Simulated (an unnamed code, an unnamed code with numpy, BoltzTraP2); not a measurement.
# Carriers in LiF (Griceite), part 2 of 2

How do electrons and holes move in LiF (Griceite)? Find the band edges, their curvature and the transport coefficients against doping.

unnamed code; DFT LDA, scalar-relativistic, plane waves, PAW.

So far. Step 3 (The cell as tabulated): At this level the gap is 8.84 eV on the k-mesh of the self-consistent run, which can miss the band edges. Step 4 (Band mesh and path): The path shows a nearly direct (within 0.01 eV) gap of 8.84 eV (valence top between K and Γ, conduction bottom at Γ).

### Step 7. Curvature at the band edges

Central differences along 13 directions give the curvature at each extremum. Two step lengths are used, which the caption names.

The input, input.yaml:

```yaml
crystal:
  lattice:
    - [0.0, 2.014, 2.014]
    - [2.014, 0.0, 2.014]
    - [2.014, 2.014, 0.0]
  atoms:
    - { symbol: Li, position: [0.0, 0.0, 0.0] }
    - { symbol: F, position: [0.5, 0.5, 0.5] }
kpoints:
  mp_grid: { grid: [10, 10, 10] }
hamiltonian:
  xc: lda
scf:
  occupations: { method: gaussian, width: 0.01 }
  n_extra_bands: 8
output:
  eigenvalues: true
  eigenstates:
    kpoints:
      - [0.0, 0.0, 0.0]
      - [0.0, 0.002564304, 0.002564304]
      - [0.002564304, 0.0, 0.002564304]
      - [0.002564304, 0.002564304, 0.0]
      - [0.001813237, 0.001813237, 0.003626474]
      - [-0.001813237, 0.001813237, 0.0]
      - [0.001813237, 0.003626474, 0.001813237]
      - [-0.001813237, 0.0, 0.001813237]
      [... 98 more points cut here ...]
checkpoint:
  read: start.run
  write: ck
  compress: false
  write_wavefunctions: false
  write_every: 100000
```

Launch:

```sh
$ dft run input.yaml --threads 4 --pin off --max-ram 9216MiB --backend cpu --events-out ev --progress --plain --runs-dir out
```

Numbers of over 12 decimals in the logs are rounded to 6 here.

The log of the run:

```text
[...]
Crystal: 2 atoms, lattice volume = 16.338 Å³
Basis set: ecut = 420 eV, 331 PW (Γ)
Bands: 13, of which v1, the nominal top of the filled ones, is band 5 counted from 1 (4 counted from 0)
Symmetry: 48 space group operations
[...]
k-points: 47 of 1000
[...]
SCF iter   3: F=-998.666306 eV  HF=-998.666306 eV  |F-HF|=1.36e-10  |Δ(HF+E_count)|=  2.89e-10  Δρ=1.86e-6  dr2=1.33e-10  ethr=6.44e-12  ⟨swp⟩=1.0  Hψ=1556  notcnv=0
SCF 1 converged in 3 iterations: F = -998.666306 eV  dr2 = 1.33e-10
[...]
SCF converged after 3 iterations
Free energy (F): -998.666306 eV
[...]
Internal energy: -998.666306 eV  (E = F + TS)
E sigma→0 (E₀):  -998.666306 eV
Fermi energy:    5.002467 eV
[...]
--- Band table (eV; the first three rows and the last of 47) ---
  k-point 0: bands = [... 1 lower, -18.9991, 0.5808, 0.5808, 0.5808, 9.4241, 24.0334, 24.0334, 24.0334, ... 4 higher]
  k-point 1: bands = [... 1 lower, -18.9596, 0.2867, 0.5576, 0.5576, 9.7103, 21.4244, 22.8203, 22.8203, ... 4 higher]
  k-point 2: bands = [... 1 lower, -18.8534, -0.4179, 0.4983, 0.4983, 10.3382, 18.9743, 21.3346, 21.3346, ... 4 higher]
  k-point 46: bands = [... 1 lower, -18.2971, -1.8759, -1.2396, -0.2488, 15.1154, 15.4256, 17.6184, 19.5756, ... 4 higher]
```

It took 0.42 s on 4 threads of Arm Neoverse V2, shared host; peak memory 0.24 GiB.

This step gave:

- gap: 8.841 eV
- least direct gap at the extrema: 8.843 eV

Principal masses from central differences at 0.008 and 0.03 1/Å; none where several bands meet, where no mass tensor could be fitted or where the gap at the point is too small for a parabola. Band extrema:

| band | point | k1 | k2 | k3 | valleys in the zone | degeneracy | E - E_VBM (eV) | direct gap there (eV) | m1 (m_e) | m2 (m_e) | m3 (m_e) | DOS mass of one valley (m_e) | conductivity mass (m_e) | non-parabolicity (1/eV) |
| --- | --- | --- | --- | --- | --- | --- | --- | --- | --- | --- | --- | --- | --- | --- |
| conduction | Γ | 0 | 0 | 0 | 1 | 1 | 8.841 | 8.843 | 0.9 | 0.9 | 0.9 | 0.9 | 0.9 | - |
| valence | Γ-K 0.19 | 0 | 0.0705 | -0.0705 | 12 | 1 | 0 | 9.221 | - | - | - | - | - | - |

Cartesian directions of the cell. Directional masses, by row:

| band | point | branch from the edge | offset from the edge (eV) | m along 100 (m_e) | m along 010 (m_e) | m along 001 (m_e) | m along 110 (m_e) | m along 101 (m_e) | m along 011 (m_e) | m along 111 (m_e) |
| --- | --- | --- | --- | --- | --- | --- | --- | --- | --- | --- |
| conduction | Γ | 1 | 0 | 0.899 | 0.899 | 0.899 | 0.9 | 0.9 | 0.9 | 0.9 |
| valence | Γ-K 0.19 | 1 | 0 | 3.98 | 2.46 | 2.46 | 3.04 | 3.04 | 1.27 | 1.62 |
| valence | Γ-K 0.19 | 2 | 0.1081 | - | 4.05 | 4.05 | - | - | 4.86 | - |

The band alignment (eV, zero at the valence-band maximum):

|  | energy (eV) |
| --- | --- |
| conduction Γ | 8.84 |
| valence Γ-K 0.19 | 0.00 |
| valence Γ-K 0.19 | -0.11 |

The refined gap is 8.841 eV, within a few meV of the value on the ground-state mesh.

### Step 8. Transport from the interpolated bands

Boltzmann transport with one relaxation time: doping only moves the chemical potential, and τ drops out of the Seebeck and Hall coefficients.

This step: DFT LDA, scalar-relativistic, plane waves, PAW (unnamed code with numpy post-processing).

This step gave:

| Item | Value |
| --- | --- |
| hole density-of-states mass at 300 K | 20.2 m_e, all valleys |
| electron density-of-states mass at 300 K | 0.905 m_e, all valleys; rough where light |
| gap used | 8.841 eV |

Rigid bands, constant relaxation time; rows that the mesh does not resolve are left out; x, y and z agree. Transport, by row, the first 40 of 48 rows:

| T (K) | doping (cm^-3, + holes) | mu - E_VBM (eV) | S x (uV/K) | sigma/tau x (1/(Ω m s)) | kappa_e/tau x (W/(m K s)) | S² sigma/tau x (W/(m K² s)) | R_H, B along z (cm³/C) | Lorenz number (1e-8 V²/K²) | conductivity mass (m_e) | minority/majority carriers | mean S with tau ~ 1/DOS (uV/K) |
| --- | --- | --- | --- | --- | --- | --- | --- | --- | --- | --- | --- |
| 300 | -1.00e21 | 9.219 | -28.6 | 2.74e19 | 1.98e14 | 2.24e10 | -0.0062 | 2.41 | 1.03 | 3.10e-155 | -15.7 |
| 300 | -3.00e20 | 9.014 | -59.9 | 8.82e18 | 6.07e13 | 3.17e10 | -0.0208 | 2.3 | 0.959 | 2.80e-151 | -37.8 |
| 300 | -1.00e20 | 8.92 | -114.8 | 3.02e18 | 1.89e13 | 3.99e10 | -0.0623 | 2.08 | 0.932 | 3.20e-149 | -83.8 |
| 300 | -3.00e19 | 8.862 | -199.6 | 9.08e17 | 5.30e12 | 3.62e10 | -0.208 | 1.94 | 0.931 | 1.00e-147 | -159.1 |
| 300 | -1.00e19 | 8.826 | -287.5 | 3.03e17 | 1.72e12 | 2.50e10 | -0.626 | 1.89 | 0.93 | 1.20e-146 | -242.2 |
| 300 | -3.00e18 | 8.792 | -388.6 | 9.09e16 | 5.11e11 | 1.37e10 | -2.09 | 1.87 | 0.93 | 1.50e-145 | -341.3 |
| 300 | -1.00e18 | 8.762 | -482.5 | 3.03e16 | 1.70e11 | 7.06e9 | -6.27 | 1.87 | 0.93 | 1.40e-144 | -434.6 |
| 300 | -1.00e17 | 8.703 | -680.6 | 3.03e15 | 1.70e10 | 1.40e9 | -62.7 | 1.87 | 0.93 | 1.40e-142 | -632.4 |
| 300 | 1.00e17 | 0.2593 | 1047 | 8.58e14 | 4.25e9 | 9.40e8 | 38.5 | 1.65 | 3.28 | 1.40e-142 | 1022 |
| 300 | 1.00e18 | 0.1998 | 848.3 | 8.58e15 | 4.25e10 | 6.17e9 | 3.85 | 1.65 | 3.28 | 1.40e-144 | 824.1 |
| 300 | 3.00e18 | 0.1714 | 753.6 | 2.57e16 | 1.28e11 | 1.46e10 | 1.28 | 1.65 | 3.28 | 1.60e-145 | 729.4 |
| 300 | 1.00e19 | 0.1402 | 649.9 | 8.58e16 | 4.25e11 | 3.62e10 | 0.385 | 1.65 | 3.28 | 1.40e-146 | 625.7 |
| 300 | 3.00e19 | 0.1117 | 555.3 | 2.57e17 | 1.28e12 | 7.93e10 | 0.128 | 1.65 | 3.29 | 1.60e-147 | 531.1 |
| 300 | 1.00e20 | 0.0802 | 451.7 | 8.57e17 | 4.26e12 | 1.75e11 | 0.0384 | 1.66 | 3.29 | 1.40e-148 | 427.7 |
| 300 | 3.00e20 | 0.0508 | 357.6 | 2.56e18 | 1.29e13 | 3.28e11 | 0.0128 | 1.67 | 3.3 | 1.50e-149 | 334 |
| 300 | 1.00e21 | 0.0161 | 256 | 8.47e18 | 4.38e13 | 5.55e11 | 0.0038 | 1.72 | 3.33 | 1.20e-150 | 233.3 |
| 600 | -1.00e21 | 9.213 | -56.2 | 2.72e19 | 3.76e14 | 8.58e10 | -0.00619 | 2.3 | 1.04 | 2.20e-77 | -32.1 |
| 600 | -3.00e20 | 9.002 | -111.8 | 8.69e18 | 1.10e14 | 1.09e11 | -0.0208 | 2.11 | 0.972 | 4.30e-75 | -77 |
| 600 | -1.00e20 | 8.894 | -186.4 | 2.96e18 | 3.46e13 | 1.03e11 | -0.0623 | 1.95 | 0.951 | 1.10e-73 | -145.4 |
| 600 | -3.00e19 | 8.812 | -282.3 | 8.95e17 | 1.00e13 | 7.13e10 | -0.208 | 1.87 | 0.944 | 1.70e-72 | -237.4 |
| 600 | -1.00e19 | 8.75 | -374.6 | 2.99e17 | 3.31e12 | 4.19e10 | -0.624 | 1.84 | 0.943 | 1.70e-71 | -328.2 |
| 600 | -3.00e18 | 8.685 | -477.5 | 8.97e16 | 9.88e11 | 2.05e10 | -2.08 | 1.84 | 0.942 | 2.00e-70 | -430.5 |
| 600 | -1.00e18 | 8.628 | -571.9 | 2.99e16 | 3.29e11 | 9.78e9 | -6.24 | 1.83 | 0.942 | 1.80e-69 | -524.8 |
| 600 | -1.00e17 | 8.509 | -770.3 | 2.99e15 | 3.29e10 | 1.77e9 | -62.4 | 1.83 | 0.942 | 1.80e-67 | -723 |
| 600 | 1.00e17 | 0.5626 | 1127 | 8.19e14 | 8.34e9 | 1.04e9 | 36 | 1.7 | 3.44 | 1.80e-67 | - |
| 600 | 1.00e18 | 0.4435 | 928.6 | 8.19e15 | 8.34e10 | 7.06e9 | 3.6 | 1.7 | 3.44 | 1.80e-69 | 897.7 |
| 600 | 3.00e18 | 0.3867 | 833.9 | 2.46e16 | 2.50e11 | 1.71e10 | 1.2 | 1.7 | 3.44 | 2.00e-70 | 803 |
| 600 | 1.00e19 | 0.3244 | 730.1 | 8.19e16 | 8.34e11 | 4.36e10 | 0.36 | 1.7 | 3.44 | 1.80e-71 | 699.3 |
| 600 | 3.00e19 | 0.2675 | 635.5 | 2.46e17 | 2.50e12 | 9.92e10 | 0.12 | 1.7 | 3.44 | 2.00e-72 | 604.6 |
| 600 | 1.00e20 | 0.205 | 531.8 | 8.18e17 | 8.35e12 | 2.31e11 | 0.036 | 1.7 | 3.44 | 1.80e-73 | 501 |
| 600 | 3.00e20 | 0.1473 | 437.4 | 2.45e18 | 2.51e13 | 4.69e11 | 0.012 | 1.71 | 3.45 | 2.00e-74 | 406.6 |
| 600 | 1.00e21 | 0.0822 | 334.7 | 8.16e18 | 8.43e13 | 9.13e11 | 0.00358 | 1.72 | 3.45 | 1.70e-75 | 303.8 |
| 900 | -1.00e21 | 9.202 | -82.1 | 2.69e19 | 5.33e14 | 1.82e11 | -0.00619 | 2.2 | 1.05 | 2.60e-51 | -49.2 |
| 900 | -3.00e20 | 8.979 | -152.3 | 8.54e18 | 1.54e14 | 1.98e11 | -0.0207 | 2.01 | 0.99 | 1.60e-49 | -110.7 |
| 900 | -1.00e20 | 8.852 | -234.6 | 2.90e18 | 4.96e13 | 1.60e11 | -0.0623 | 1.9 | 0.971 | 2.40e-48 | -188.9 |
| 900 | -3.00e19 | 8.743 | -333.8 | 8.76e17 | 1.46e13 | 9.76e10 | -0.208 | 1.85 | 0.965 | 3.30e-47 | -285.9 |
| 900 | -1.00e19 | 8.653 | -427.1 | 2.93e17 | 4.84e12 | 5.34e10 | -0.624 | 1.84 | 0.963 | 3.10e-46 | -378.6 |
| 900 | -3.00e18 | 8.558 | -530.4 | 8.78e16 | 1.45e12 | 2.47e10 | -2.08 | 1.83 | 0.962 | 3.60e-45 | -481.6 |
| 900 | -1.00e18 | 8.472 | -624.9 | 2.93e16 | 4.83e11 | 1.14e10 | -6.24 | 1.83 | 0.962 | 3.20e-44 | -576 |
| 900 | -1.00e17 | 8.294 | -823.2 | 2.93e15 | 4.82e10 | 1.98e9 | -62.4 | 1.83 | 0.962 | 3.20e-42 | -774.4 |

Mean of the diagonal. The Seebeck coefficient by p-type doping:

| p-type doping (cm^-3) | 300 K (μV/K) | 600 K (μV/K) | 900 K (μV/K) |
| --- | --- | --- | --- |
| 1.0e17 | 1047 | 1127 | 1172 |
| 1.0e18 | 848 | 929 | 974 |
| 3.0e18 | 754 | 834 | 879 |
| 1.0e19 | 650 | 730 | 775 |
| 3.0e19 | 555 | 636 | 680 |
| 1.0e20 | 452 | 532 | 577 |
| 3.0e20 | 358 | 437 | 482 |
| 1.0e21 | 256 | 335 | 379 |

The density of states by energy, zero at the valence-band maximum; read off at these points:

energy (eV), density of states (states/eV/cell) and a bar:
```
    -1.50       1.50 ############
    -1.00       1.96 ################
    -0.50       3.49 ############################
    -0.26       3.72 ##############################
     0.00       0.71 ######
     0.50       0.00 
     1.00       0.00 
     1.50       0.00 
     2.00       0.00 
     2.50       0.00 
     3.00       0.00 
     3.50       0.00 
     4.00       0.00 
     4.50       0.00 
     5.00       0.00 
     5.50       0.00 
     6.00       0.00 
     6.50       0.00 
     7.00       0.00 
     7.50       0.00 
     8.00       0.00 
     8.50       0.00 
     9.00       0.04 
     9.50       0.11 #
    10.00       0.18 #
```

Settings: bands on 24×24×24 points, 2526 star functions (5 a point), sums on 120×120×120; no shift of the gap.

The thermal density-of-states mass of electrons, 0.91 mₑ, agrees with 0.9 mₑ from the curvature and the valley count.

### Step 9. The same bands in BoltzTraP2

BoltzTraP2 reads the same dense bands, as an independent check.

This step: DFT LDA, scalar-relativistic, plane waves, PAW; rigid bands, constant relaxation time (BoltzTraP2 26.3.1).

Launch:

```sh
$ btp2 -vv -n 4 interpolate -m 5 -e -0.23 -E 0.23 boltztrap.boltztrap
$ btp2 -vv -n 4 integrate interpolation.bt2 250:800:250
```

The log of the run:

```text
[... loader messages cut ...]
INFO    │ successfully loaded a VASP calculation
INFO    │ Fermi energy: 0.183863
INFO    │ Number of independent second-order linear response tensors: 1
INFO    │ Nvalence (before BANDANA) = 10.0
INFO    │ BANDANA output
INFO    │ 2 -0.092733 0.021346 True
INFO    │ 3 -0.057541 0.021346 True
INFO    │ 4 -0.016423 0.021397 True
INFO    │ 5 0.346328 0.559798 True
INFO    │ Nvalence (after BANDANA chops off low and high lying bands) = 6.0
INFO    │ there are 413 irreducible k points in the input
INFO    │ 2065 irreducible k points have been requested
INFO    │ 48 unique rotations
INFO    │ 99120 total k points in the sphere
INFO    │ 2389 irreducible k points have been generated
INFO    │ the interpolation took 1.37 s
INFO    │ about to save the results to <dir>
INFO    │ saving the results took 0.109 s
INFO    │ successfully loaded a BT2 calculation
INFO    │ Fermi energy: 0.183863
INFO    │ sucessfully loaded interpolation.bt2
INFO    │ rebuilding the bands took 0.753 s
INFO    │ computing the DOS took 0.449 s
INFO    │ smoothing the DOS took 0.00077 s
INFO    │ Temperatures: [250. 500. 750.]
INFO    │ Fermi level from DFT: 0.183863
INFO    │ Refined Fermi level: 0.183875
INFO    │ Intrinsic chemical potential for each T: [0.18387459 0.18387459 0.18387459]
INFO    │ Chemical potentials: [-0.07070984 -0.07031422 -0.0699186  ...  0.53657393  0.53696956
INFO    │   0.53736518]
INFO    │ computing the FD moments took 0.579 s
INFO    │ trace output file: interpolation.trace
INFO    │ conductivity/seebeck output file: interpolation.condtens
INFO    │ Hall coefficient output file: interpolation.halltens
INFO    │ JSON output file: interpolation.btj
```

It took 7 s on 4 threads; peak memory 0.55 GiB.

Resolved: 1.6 or more steps of the interpolation mesh to the thermal or Fermi wavevector, and some 400 points in the thermal shell; interpolated between the rows of .condtens and .halltens to the stated doping; x, y and z agree. Transport, by row:

| T (K) | doping (cm^-3, + holes) | mu - E_VBM (eV) | S x (uV/K) | sigma/tau x (1/(Ω m s)) | kappa_e/tau x (W/(m K s)) | R_H xyz, B along z (cm³/C) | resolved by the mesh |
| --- | --- | --- | --- | --- | --- | --- | --- |
| 250 | -1.00e21 | 9.219 | -22.6 | 2.73e19 | 1.64e14 | -0.00622 | yes |
| 250 | -3.00e20 | 9.016 | -52.1 | 8.67e18 | 5.20e13 | -0.0212 | yes |
| 250 | -1.00e20 | 8.923 | -98.9 | 3.12e18 | 1.59e13 | -0.0606 | no |
| 250 | -3.00e19 | 8.869 | -183.1 | 9.17e17 | 4.51e12 | -0.207 | no |
| 250 | -1.00e19 | 8.836 | -268.1 | 3.01e17 | 1.48e12 | -0.63 | yes |
| 250 | -1.00e18 | 8.783 | -461 | 3.00e16 | 1.47e11 | -6.34 | yes |
| 250 | 1.00e18 | 0.1617 | 827.6 | 8.71e15 | 3.52e10 | 3.89 | yes |
| 250 | 1.00e19 | 0.112 | 629.5 | 8.71e16 | 3.57e11 | 0.388 | yes |
| 250 | 3.00e19 | 0.0883 | 534.9 | 2.61e17 | 1.07e12 | 0.129 | yes |
| 250 | 1.00e20 | 0.0619 | 431.5 | 8.69e17 | 3.59e12 | 0.0387 | yes |
| 250 | 3.00e20 | 0.0372 | 337.6 | 2.60e18 | 1.08e13 | 0.0128 | yes |
| 250 | 1.00e21 | 0.0074 | 236.6 | 8.57e18 | 3.70e13 | 0.0038 | yes |
| 500 | -1.00e21 | 9.215 | -45.8 | 2.72e19 | 3.20e14 | -0.00623 | yes |
| 500 | -3.00e20 | 9.007 | -96.3 | 8.71e18 | 9.49e13 | -0.0208 | yes |
| 500 | -1.00e20 | 8.905 | -165.3 | 3.01e18 | 2.95e13 | -0.0618 | yes |
| 500 | -3.00e19 | 8.832 | -260.2 | 9.09e17 | 8.40e12 | -0.206 | yes |
| 500 | -1.00e19 | 8.779 | -352.2 | 3.03e17 | 2.76e12 | -0.62 | yes |
| 500 | -1.00e18 | 8.677 | -549.3 | 3.03e16 | 2.73e11 | -6.2 | yes |
| 500 | 1.00e18 | 0.3596 | 906.7 | 8.29e15 | 6.92e10 | 3.66 | yes |
| 500 | 1.00e19 | 0.2603 | 708.8 | 8.29e16 | 7.06e11 | 0.366 | yes |
| 500 | 3.00e19 | 0.2129 | 614.2 | 2.49e17 | 2.12e12 | 0.122 | yes |
| 500 | 1.00e20 | 0.1607 | 510.6 | 8.29e17 | 7.09e12 | 0.0366 | yes |
| 500 | 3.00e20 | 0.1125 | 416.2 | 2.48e18 | 2.14e13 | 0.0122 | yes |
| 500 | 1.00e21 | 0.0575 | 313.7 | 8.25e18 | 7.20e13 | 0.00364 | yes |
| 750 | -1.00e21 | 9.208 | -69 | 2.70e19 | 4.58e14 | -0.00621 | yes |
| 750 | -3.00e20 | 8.992 | -133.3 | 8.62e18 | 1.32e14 | -0.0208 | yes |
| 750 | -1.00e20 | 8.875 | -212.2 | 2.94e18 | 4.22e13 | -0.0621 | yes |
| 750 | -3.00e19 | 8.78 | -310.3 | 8.90e17 | 1.23e13 | -0.207 | yes |
| 750 | -1.00e19 | 8.704 | -403.3 | 2.97e17 | 4.07e12 | -0.621 | yes |
| 750 | -1.00e18 | 8.553 | -601 | 2.98e16 | 4.04e11 | -6.21 | yes |
| 750 | 1.00e18 | 0.5727 | 953.5 | 8.06e15 | 9.66e10 | 3.53 | yes |
| 750 | 1.00e19 | 0.4238 | 755.6 | 8.06e16 | 9.85e11 | 0.352 | yes |
| 750 | 3.00e19 | 0.3527 | 660.9 | 2.42e17 | 2.96e12 | 0.117 | yes |
| 750 | 1.00e20 | 0.2747 | 557.3 | 8.06e17 | 9.88e12 | 0.0352 | yes |
| 750 | 3.00e20 | 0.2029 | 462.8 | 2.42e18 | 2.97e13 | 0.0117 | yes |
| 750 | 1.00e21 | 0.1224 | 359.8 | 8.04e18 | 9.95e13 | 0.00351 | yes |

### Step 10. What came out

* gap: 8.841 eV, indirect
* valence-band maximum: Γ–K at 0.19
* conduction-band minimum: Γ
* electron masses (mₑ): 0.9, 0.9, 0.9
* hole valleys: 12
* hole masses along [100], from the top branch down (mₑ): 3.98
* hole masses along [111], from the top branch down (mₑ): 1.62
* Seebeck coefficient at 300 K, n-type 1e19 cm⁻³ (x, y, z): -288, -288, -288 µV/K
* Seebeck coefficient at 300 K, p-type 1e19 cm⁻³ (x, y, z): 650, 650, 650 µV/K

What this shows: LiF (Griceite) has an indirect gap of 8.84 eV at this level, from Γ–K at 0.19 to Γ, with conductivity masses of 0.9 mₑ (from the curvature) for electrons and 3.3 mₑ (thermal average) for holes. The conduction valley is nearly isotropic. At 1e20 cm⁻³ and 300 K the power factor over τ is larger for holes, by a factor of 4.4; equal relaxation times are assumed, which favours heavy bands. Between 1e17 and 1e18 cm⁻³ the Seebeck coefficient of holes falls by 198 µV/K, the (k/e) ln 10 = 198 µV/K a decade of a non-degenerate gas. Holes in wide-gap halides tend to trap themselves and hop, and such crystals are hard to dope, so the p-type rows are formal. Semilocal functionals usually give gaps that are too small, and light masses that are too light along with them. The cell is held at the given size, where this functional leaves a pressure of -6.5 GPa; gaps, masses and elastic constants belong to that cell. Heavy hole masses rest on level differences of a few meV, which the changing plane-wave count disturbs at this cutoff; they can be off by a quarter.

[Launcher and loader lines and one remark on files are left out of these logs.]

[Logs are printed without paths, hosts, clocks, repeated set-up lines and the standing remarks that a program may print on its own settings, such as how far it seeks lower states.]

[Hosts, paths, dates, database ids (printed as entryN), source tags and the programs' standing remarks are cut or masked in the printed files.]
